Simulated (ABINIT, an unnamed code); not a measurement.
# KIO3 (R3): G0W0 on several meshes in ABINIT, part 2 of 2

Aim: the GW shift of KIO3 (R3) against the k mesh.

ABINIT 10.8.3; PBEsol and many-body steps on it, plane waves. Known limits of the many-body steps: not at the basis limit; no spin-orbit coupling; coarse k mesh.

So far. Step 4 (2×2×2): The gap on the mesh goes from 2.46 eV to 4.20 eV, a correction of +1.74 eV. Step 5 (Empty states on the mesh, 4×4×4 mesh, 84 bands): On this mesh the gap is 2.457 eV.

## (6) Screening, 4×4×4 mesh, 78 bands, screening to 114.3 eV

This step: RPA screening on PBEsol, plane waves, norm-conserving pseudopotentials.

run.abi

```
acell 3*1.0 Angstrom
rprim 
  3.155098949409 1.821597227778 2.678999402088
  -3.155098949409 1.821597227778 2.678999402088
  0.000000000000 -3.643194455506 2.678999402123
ntypat 3
znucl 19 53 8
natom 5
typat 1 2 3 3 3
xred 
  0.505789000000 0.505789000000 0.505789000000
  0.004742000000 0.004742000000 0.004742000000
  0.599984000000 0.035378000000 0.057337000000
  0.035378000000 0.057337000000 0.599984000000
  0.057337000000 0.599984000000 0.035378000000
pp_dirpath "pseudos"
pseudos "K.upf, I.upf, O.upf"
ecut 36
ngkpt 4 4 4
nshiftk 1
shiftk 0 0 0
kptopt 1
chksymbreak 0
istwfk *1
occopt 1
irdwfk 1
optdriver 3
nband 78
ecuteps 4.2
inclvkb 2
awtr 1
symchi 1
indata_prefix "in"
outdata_prefix "out"
tmpdata_prefix "tmp"
```

Command:

```bash
OMP_NUM_THREADS=1 mpirun -n 4 abinit run.abi > log
```

Numbers of over 12 decimals in the logs are rounded to 6 here.

Output:

```text
.Version 10.8.3 of ABINIT. v10.8.2 released Aug 2026.

 Symmetries : space group R3 (#146); Bravais hR (rhombohedral)
[... echo of the input left out ...]
== DATASET  1 ==================================================================
-   mpi_nproc: 4, omp_nthreads: 1 (-1 if OMP is not activated)

--- !DatasetInfo
iteration_state: {dtset: 1, }
dimensions: {natom: 5, nkpt: 14, mband: 78, nsppol: 1, nspinor: 1, nspden: 1, mpw: 6464, }
cutoff_energies: {ecut:  36.0, pawecutdg:  -1.0, }
electrons: {nelect:   3.40000000E+01, charge:   0.00000000E+00, occopt:   1.00000000E+00, tsmear:   1.00000000E-02, }

 SCREENING: Calculation of the susceptibility and dielectric matrices

 Based on a program developped by R.W. Godby, V. Olevano, G. Onida, and L. Reining.
 Incorporated in ABINIT by V. Olevano, G.-M. Rignanese, and M. Torrent.
.Using double precision arithmetic ; gwpc =  8

[... cell and pseudopotentials left out ...]
--------------------------------------------------------------------------------

 ==== K-mesh for the wavefunctions ====
 Number of points in the irreducible wedge :    14
[... list of points left out ...]
 Together with  3 symmetry operations and time-reversal symmetry
 yields    64 points in the full Brillouin Zone.

 ==== Q-mesh for the screening function ====
 Number of points in the irreducible wedge :    14
[... list of points left out ...]
 Together with  3 symmetry operations and time-reversal symmetry
 yields    64 points in the full Brillouin Zone.

 setmesh: FFT mesh size selected  =    32x   32x   32
          total number of points  =        32768

 vcoul_init : cutoff-mode = AUXILIARY_FUNCTION
 q-points for optical limit:   1
     1)      0.000010    0.000020    0.000030

- screening: taking advantage of time-reversal symmetry
- Maximum band index for partially occupied states nbvw = 17
- Remaining bands to be divided among processors   nbcw = 61
- Number of bands treated by each node ~15

 Number of electrons calculated from density =   34.0000; Expected =   34.0000
 average of density, n =  0.054537
 r_s =    1.6358
 omega_plasma =   22.5269 [eV]

 calculating chi0 at frequencies [eV] :
  1    0.000000E+00    0.000000E+00
  2    0.000000E+00    2.252694E+01

--------------------------------------------------------------------------------
  q-point number  1        q = ( 0.000000, 0.000000, 0.000000) [r.l.u.]
--------------------------------------------------------------------------------
[... chi0 elements left out ...]
 For q-point:  0.000010 0.000020 0.000030
  dielectric constant =   3.4321
  dielectric constant without local fields =   3.9663

  Average fulfillment of the sum rule on Im[epsilon] for q-point    1 :     49.09  [%]
[... wings left out ...]
  q-point number  2        q = ( 0.250000, 0.000000, 0.000000) [r.l.u.]
--------------------------------------------------------------------------------
[... chi0 elements left out ...]
  Average fulfillment of the sum rule on Im[epsilon] for q-point    2 :     64.32  [%]

 [... 12 further q-points ...]
```

This step gave:

```yaml
eps_infinity_with_local_fields_on_this_mesh_along_the_program_s_q_direction: 3.432
the_same_without_local_fields: 3.966
plasma_frequency: 22.53 eV
plane_waves_in_the_screening_matrix: 251
```

## (7) 4×4×4

This step: G0W0 on PBEsol, plane waves, norm-conserving pseudopotentials.

run.abi: that of step 6 with these lines changed.

```diff
@@ -26,8 +26,17 @@
 irdwfk 1
-optdriver 3
+optdriver 4
 nband 78
+gwcalctyp 0
+ecutsigx 36
+symsigma 1
+nkptgw 2
+kptgw 
+  0.5000000000 0.5000000000 0.5000000000
+  0.0000000000 0.0000000000 0.0000000000
+bdgw 
+  16 19
+  15 20
 ecuteps 4.2
-inclvkb 2
-awtr 1
-symchi 1
+irdscr 1
+ppmodel 1
 indata_prefix "in"
```

Output:

```text
.Version 10.8.3 of ABINIT. v10.8.2 released Aug 2026.

 Symmetries : space group R3 (#146); Bravais hR (rhombohedral)
[... echo of the input left out ...]
== DATASET  1 ==================================================================
-   mpi_nproc: 4, omp_nthreads: 1 (-1 if OMP is not activated)

--- !DatasetInfo
iteration_state: {dtset: 1, }
dimensions: {natom: 5, nkpt: 14, mband: 78, nsppol: 1, nspinor: 1, nspden: 1, mpw: 6464, }
cutoff_energies: {ecut:  36.0, pawecutdg:  -1.0, }
electrons: {nelect:   3.40000000E+01, charge:   0.00000000E+00, occopt:   1.00000000E+00, tsmear:   1.00000000E-02, }

 SIGMA: Calculation of the GW corrections

 Based on a program developped by R.W. Godby, V. Olevano, G. Onida, and L. Reining.
 Incorporated in ABINIT by V. Olevano, G.-M. Rignanese, and M. Torrent.
.Using double precision arithmetic ; gwpc =  8

[... cell and pseudopotentials left out ...]
--------------------------------------------------------------------------------

 ==== K-mesh for the wavefunctions ====
 Number of points in the irreducible wedge :    14
[... list of points left out ...]
 Together with  3 symmetry operations and time-reversal symmetry
 yields    64 points in the full Brillouin Zone.

 ==== Q-mesh for screening function ====
 Number of points in the irreducible wedge :    14
[... list of points left out ...]
 Together with  3 symmetry operations and time-reversal symmetry
 yields    64 points in the full Brillouin Zone.

 vcoul_init : cutoff-mode = AUXILIARY_FUNCTION
 q-points for optical limit:   1
     1)      0.000010    0.000020    0.000030
 setmesh: FFT mesh size selected  =    48x   48x   48
          total number of points  =       110592

 Number of electrons calculated from density =   34.0000; Expected =   34.0000
[...]
number of omega for Sigma on real axis              0
 max omega for Sigma on real axis  [eV]           0.00
 zcut for avoiding poles [eV]                     0.10

 EPSILON^-1 parameters (SCR file):
 dimension of the eps^-1 matrix on file            251
 dimension of the eps^-1 matrix used               251
 number of plane-waves for wavefunctions          6433
 number of bands                                    78
 number of q-points in IBZ                          14
 number of frequencies                               2
 number of real frequencies                          1
 number of imag frequencies                          1

 matrix elements of self-energy operator (all in [eV])

 Perturbative Calculation

--- !SelfEnergy_ee
iteration_state: {dtset: 1, }
kpoint     : [   0.500,    0.500,    0.500, ]
spin       : 1
KS_gap     :    2.457
QP_gap     :    4.125
Delta_QP_KS:    1.668
data: !SigmaeeData |
     Band     E0 <VxcDFT>   SigX SigC(E0)      Z dSigC/dE  Sig(E)    E-E0       E
       16   1.318 -19.357 -24.989   5.025   0.757  -0.320 -19.817  -0.460   0.858
       17   1.914 -16.921 -20.261   2.861   0.787  -0.270 -17.297  -0.377   1.537
       18   4.371 -13.638 -10.010  -2.040   0.813  -0.230 -12.347   1.291   5.662
[...]
--- !SelfEnergy_ee
iteration_state: {dtset: 1, }
kpoint     : [   0.000,    0.000,    0.000, ]
spin       : 1
KS_gap     :    5.973
QP_gap     :    7.527
Delta_QP_KS:    1.555
data: !SigmaeeData |
     Band     E0 <VxcDFT>   SigX SigC(E0)      Z dSigC/dE  Sig(E)    E-E0       E
[...]
19   8.373 -16.601 -10.865  -3.269   0.777  -0.287 -14.685   1.916  10.289
       20   8.373 -16.601 -10.865  -3.269   0.777  -0.287 -14.685   1.916  10.289

== END DATASET(S) ==============================================================
================================================================================

 -outvars: echo values of variables after computation  --------
           etotal      0.0000000000E+00
            nband          78
             nkpt          14
          spgroup         146
 [... the other variables as echoed above ...]

 Calculation completed.
```

Numbers from this step:

```yaml
g0w0_gap_on_the_points_computed: 4.125 eV
starting_gap_on_the_mesh: 2.457 eV
k_of_the_valence_top: 0.5, 0.5, 0.5
k_of_the_conduction_bottom: 0.5, 0.5, 0.5
z_at_the_valence_top: 0.787
z_at_the_conduction_bottom: 0.813
least_direct_g0w0_gap_on_the_computed_points: 4.125 eV
```

Against G0W0 in ABINIT (2×2×2 mesh, 78 bands, screening to 114.3 eV, Godby-Needs plasmon pole), the gap moves by −0.070 eV.

## (8) The runs together

```
  run   mesh  bands  screening cutoff (eV)  DFT gap (eV)  gap on the mesh (eV)  direct (eV)  ε∞ used
2×2×2  2×2×2     78                  114.3         2.457                 4.195        4.195     4.29
4×4×4  4×4×4     78                  114.3         2.457                 4.125        4.125     3.43
```

## (9) Summary of results

- 2×2×2: 4.195 eV
- 4×4×4: 4.125 eV
- known limits: not at the basis limit; no spin-orbit coupling; coarse k mesh

In words: 4×4×4: −0.070 eV against 2×2×2. Bands and cutoff are finite, so the gap is not at the basis limit. The miss can reach some tenths of an eV and take either sign; the mesh is an error of its own. In the G0W0 runs levels were corrected at 2 k points alone, so a gap called «on the mesh» is the least over those, and an edge elsewhere would be missed. The 2×2×2 mesh is coarse for this cell, which bears on the long-range parts of exchange and screening. The many-body steps are scalar-relativistic: spin-orbit coupling is not in them.

[Paths, hosts, dates, memory and timing lines, banners, echoed tables and standing remarks are left out of the program output.]

[Logs are printed without paths, hosts, clocks, repeated set-up lines and the standing remarks that a program may print on its own settings, such as how far it seeks lower states.]

[Runs of the session that timed out or met a known fault of the program may be left out.]

[Hosts, paths, dates, database ids (printed as entryN), source tags and the programs' standing remarks are cut or masked in the printed files.]

[G0W0 gaps are taken among the corrected bands and points alone; a level outside them can change the order at an edge.]

[Where the unnamed code stands beside ABINIT at settings called matched, ABINIT's density can come from a denser mesh and the files from another edition; pairs whose starting gaps differed by over 0.03 eV were left out, so agreement reads better than it is.]
